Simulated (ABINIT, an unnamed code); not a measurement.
# Germanium (Fd-3m): zone-centre phonons, part 3 of 3

Wanted: the vibrations of Germanium (Fd-3m) at Γ, by two programs.

ABINIT 10.8.3; DFT LDA, scalar-relativistic, plane waves, PseudoDojo norm-conserving pseudopotentials.

So far. Step 4 (Zone-centre response): The acoustic modes at Γ come out as far as 2.6 cm⁻¹ from zero, where they should vanish, a small numerical error. Step 5 (Zone-centre analysis): The rule moves no optical mode by more than 0.1 cm⁻¹.

## Step 6: A second program

A second program on the same cell, potentials, cutoff and meshes tests the implementation of the phonon response, not its convergence.

This step: DFT LDA, scalar-relativistic, plane waves, PseudoDojo norm-conserving pseudopotentials (unnamed code).

Contents of input.yaml:

```yaml
crystal:
  lattice:
    - [0.0, 2.8109540275, 2.8109540275]
    - [2.8109540275, 0.0, 2.8109540275]
    - [2.8109540275, 2.8109540275, 0.0]
  atoms:
    - { symbol: Ge, position: [0.0, 0.0, 0.0] }
    - { symbol: Ge, position: [0.25, 0.25, 0.25] }
kpoints:
  mp_grid: { grid: [12, 12, 12] }
hamiltonian:
  xc: lda
  pseudopotentials: { kind: nc, accuracy: standard }
scf:
  occupations: { method: gaussian, width: 0.27211 }
output:
  eigenvalues: true
basis:
  ecutwfc: 952.399
phonons:
  method: dfpt
```

Command:

```
dft run input.yaml --threads 4 --pin off --max-ram 16384MiB --backend cpu --events-out ev --progress --plain --runs-dir out
```

The log of the run:

```text
Warning: basis.ecutwfc = 952.399 eV is below the records' recommended 1061.244064 eV, and the density's cutoff is lower with it unless basis.ecutrho_ratio is high enough to keep the records' density cutoff: compare with a run at a higher cutoff
zone centre: on kpoints.mp_grid the ground state, and the responses unless they are solved on pairs of k-points, stand on 163 of the mesh's 1728 k-points, reduced under 8 symmetry operations, with k and −k counted as one. Each operation leaves every solved displacement unchanged or reverses it
Engine: dft, aarch64-unknown-linux-gnu
Pseudopotentials: kind: nc
Pseudopotential: Ge, nc, valence charge 14, recommended cutoff 1061.244064 eV (normal), Ge.nc.paw (PseudoDojo's, or run here from an input of PseudoDojo's; its table is named by hamiltonian.pseudopotentials.accuracy)
Functional definition: SPW92
  exchange = slater_x
  correlation = pw_c
Crystal: 2 atoms, lattice volume = 44.421 Å³
Basis set: ecut = 952.399 eV, 2975 PW (Γ), exchange–correlation on 96×96×96 points (8 copies of the dense FFT grid, shifted against one another)
Bands: 18, of which v1, the nominal top of the filled ones, is band 14 counted from 1 (13 counted from 0)
Symmetry: 48 space group operations
k-points: 163 of 1728 (irreducible under 8 space group operations, time reversal used)
Non-local potential: Ge, projectors of the file, l = 0: 2, l = 1: 2, l = 2: 2
Initial density: superposition of atomic densities (chi_scale 0.1, normalization cell)
Initial wavefunctions: pseudopotential atomic-orbital guess
Functional: x = slater, c = lda
SCF iter   1: F=—  HF=-4856.552571 eV  |F-HF|=—  |Δ(HF+E_count)|=         —  Δρ=3.51e-2  dr2=4.86e-1  ethr=3.10e-3  ⟨swp⟩=5.0  Hψ=13394  notcnv=0
preconditioner: auto → Kerker (q_TF=auto, 2.526 Å⁻¹)  [metal: Δε(μ)=0.225 eV  Ē_g=23.532 eV  σ=0.272 eV  W_gap=0.43  n_scr=14 (ndim 8)  ℏωp=29.5 eV  f_vac=0.000  D(μ)=0.05/eV (n_scr^D=0)]
SCF iter   2: F=—  HF=-4856.467048 eV  |F-HF|=—  |Δ(HF+E_count)|=   8.55e-2  Δρ=2.23e-2  dr2=2.28e-1  ethr=1.74e-3  ⟨swp⟩=1.0  Hψ=4238  notcnv=0
SCF iter   3: F=—  HF=-4856.397875 eV  |F-HF|=—  |Δ(HF+E_count)|=   6.92e-2  Δρ=3.85e-3  dr2=1.09e-2  ethr=8.14e-4  ⟨swp⟩=2.3  Hψ=3644  notcnv=0
SCF iter   4: F=—  HF=-4856.396943 eV  |F-HF|=—  |Δ(HF+E_count)|=   9.32e-4  Δρ=1.07e-3  dr2=9.31e-4  ethr=3.89e-5  ⟨swp⟩=2.0  Hψ=3588  notcnv=0
SCF iter   5: F=—  HF=-4856.397012 eV  |F-HF|=—  |Δ(HF+E_count)|=   6.94e-5  Δρ=2.26e-4  dr2=1.03e-5  ethr=3.32e-6  ⟨swp⟩=2.0  Hψ=3589  notcnv=0
SCF iter   6: F=—  HF=-4856.397017 eV  |F-HF|=—  |Δ(HF+E_count)|=   4.34e-6  Δρ=6.19e-5  dr2=5.82e-7  ethr=3.66e-8  ⟨swp⟩=2.0  Hψ=5220  notcnv=0
SCF iter   7: F=—  HF=-4856.397109 eV  |F-HF|=—  |Δ(HF+E_count)|=   9.27e-5  Δρ=6.35e-6  dr2=1.11e-8  ethr=2.08e-9  ⟨swp⟩=2.4  Hψ=4674  notcnv=0
SCF iter   8: F=—  HF=-4856.397109 eV  |F-HF|=—  |Δ(HF+E_count)|=  4.97e-10  Δρ=7.16e-7  dr2=1.22e-10  ethr=3.98e-11  ⟨swp⟩=2.0  Hψ=5224  notcnv=0
SCF iter   9: F=-4856.397109 eV  HF=-4856.397109 eV  |F-HF|=1.18e-11  |Δ(HF+E_count)|=  2.08e-10  Δρ=1.78e-7  dr2=7.87e-12  ethr=1.00e-12  ⟨swp⟩=6.7  Hψ=13175  notcnv=0
SCF 1 converged in 9 iterations: F = -4856.397109 eV  dr2 = 7.87e-12
DFPT response loops at Γ: preconditioner auto → Kerker (q_TF=auto, 2.526 Å⁻¹) (partly filled bands, converged f_vac=0.056); β = 1.00, the filter's whole step (`scf.mixing.beta` (0.50) is not read by the response loops under this deck's `scf.mixing.preconditioner`; to damp them name `kerker` or `kerker_dos`, under which they read `scf.mixing.beta`, and type it under 1.00, their step now; both keys bind the ground state too); Broyden in place of MSR1
SCF converged after 9 iterations
Free energy (F): -4856.397109 eV
Harris-Foulkes:  -4856.397109 eV  (|F-HF|=1.18e-11)
Internal energy: -4856.394102 eV  (E = F + TS)
E sigma→0 (E₀):  -4856.395606 eV
Entropy (-TS):   -0.003008 eV (-1.504 meV/atom)
Fermi energy:    9.553829 eV
--- Per-component energies (eV) ---
  E_band       = -276.566794
  E_kinetic    = 3640.552222
  E_local      = -3603.318735  (includes V_loc(G=0)·N_el)
  E_nonlocal   = -2516.591458
  E_hartree    = 1495.685157
  E_xc         = -1168.421548
  E_vxc        = -788.579114  (∫ρ·V_xc dr)
  E_ewald      = -2704.299740
  E_smearing   = -0.003008  (= −TS)
  E_closure    = 0.000000  (closes the sum)
  Σ components = -4856.397109   (vs F -4856.397109, Δ=0.00e0)
--- Band table (eV; the first three rows and the last of 163) ---
  k-point 0: bands = [... 10 lower, -3.4576, 9.4897, 9.5049, 9.5049, 9.5049, 12.0511, 12.0511, 12.0511]
  k-point 1: bands = [... 10 lower, -3.3714, 7.9317, 9.3339, 9.3339, 10.4455, 12.2785, 12.2785, 12.4416]
  k-point 2: bands = [... 10 lower, -3.1157, 6.2771, 8.9716, 8.9716, 10.4172, 12.7539, 12.7539, 13.6526]
  k-point 162: bands = [... 10 lower, 0.5936, 0.5936, 5.5027, 5.5027, 13.8304, 13.8304, 14.1763, 14.1763]
--- Phonons (Γ-DFPT): 1 representative perturbation + reference, on 163 of 1728 k-points (Σ response iterations 3) ---
  k mesh reduced under 8 symmetry operations, with k and −k counted as one. Each operation leaves every solved displacement unchanged or reverses it
  ASR residual: 1.078e-4 → 0.000e0 eV/Å²; symmetrization residual: 7.033e-14 eV/Å²
  ASR residual per site (eV/Å²): 1.08e-4 1.08e-4
  Γ frequencies (cm⁻¹): 0.00 0.00 0.00 287.77 287.77 287.77
  non-analytic LO–TO correction: not included (Born effective charges unavailable; polar crystals: no LO–TO splitting at Γ)
```

Wall time 18 s (4 threads of Arm Neoverse V1, shared host); peak memory 1.2 GiB; 70 s of CPU time.

Read from the output:

* sum-rule residual before enforcement: 1.08e-4 eV/Å²

## Step 7: The two compared: ABINIT PseudoDojo and the unnamed code, PseudoDojo

Numbers from this step:

- root-mean-square difference: 0.04 cm⁻¹
- largest difference: 0.04 cm⁻¹

Frequencies side by side, by row:

```csv
q (reciprocal lattice),mode,ABINIT PseudoDojo (cm⁻¹),"unnamed code, PseudoDojo (cm⁻¹)"
0 0 0,1,0,0
0 0 0,2,0,0
0 0 0,3,0,0
0 0 0,4,287.8,287.8
0 0 0,5,287.8,287.8
0 0 0,6,287.8,287.8
```

At the zone centre the largest difference (acoustic modes at Γ apart) is 0.01 % of the highest mode.

## Step 8: What came out

| Property | Result |
| --- | --- |
| space group after relaxation | Fd-3m |
| volume per atom | 22.2 Å³ |
| highest optical zone-centre mode (no LO-TO term) | 287.8 cm⁻¹ |
| imaginary optical modes at the zone centre (no q mesh in this session) | none |
| largest difference from the unnamed code, PseudoDojo | 0.04 cm⁻¹ |

At the LDA level the optical modes of Germanium (Fd-3m) at the zone centre lie at 288 cm⁻¹. The base run prints -2.0 GPa, mostly the error of a finite basis; the relaxation, with a smoothed and higher cutoff, had brought the cell to rest. An error of this size shows a cutoff that is short for these files. ABINIT PseudoDojo and the unnamed code, PseudoDojo agree to 0.04 cm⁻¹ (0.01 % of the highest mode compared) on all solved modes but the acoustic ones at Γ. These are harmonic frequencies at zero temperature: anharmonic shifts and linewidths and thermal expansion are left out. In a metal the frequencies hang on the k mesh and the smearing, most of all near Kohn anomalies. This level closes the gap of a semiconductor at Γ; on a mesh that holds Γ the partly filled states there soften the zone-centre modes by up to a few per cent. The unnamed code warns that the cutoff lies 10 % under the one recommended for these files; agreement at one cutoff is not convergence.

[Host names and launcher messages were left out of these logs when they were recorded.]

[Logs are printed without paths, hosts, clocks, repeated set-up lines and the standing remarks that a program may print on its own settings, such as how far it seeks lower states.]

[Hosts, paths, dates, database ids (printed as entryN), source tags and the programs' standing remarks are cut or masked in the printed files.]
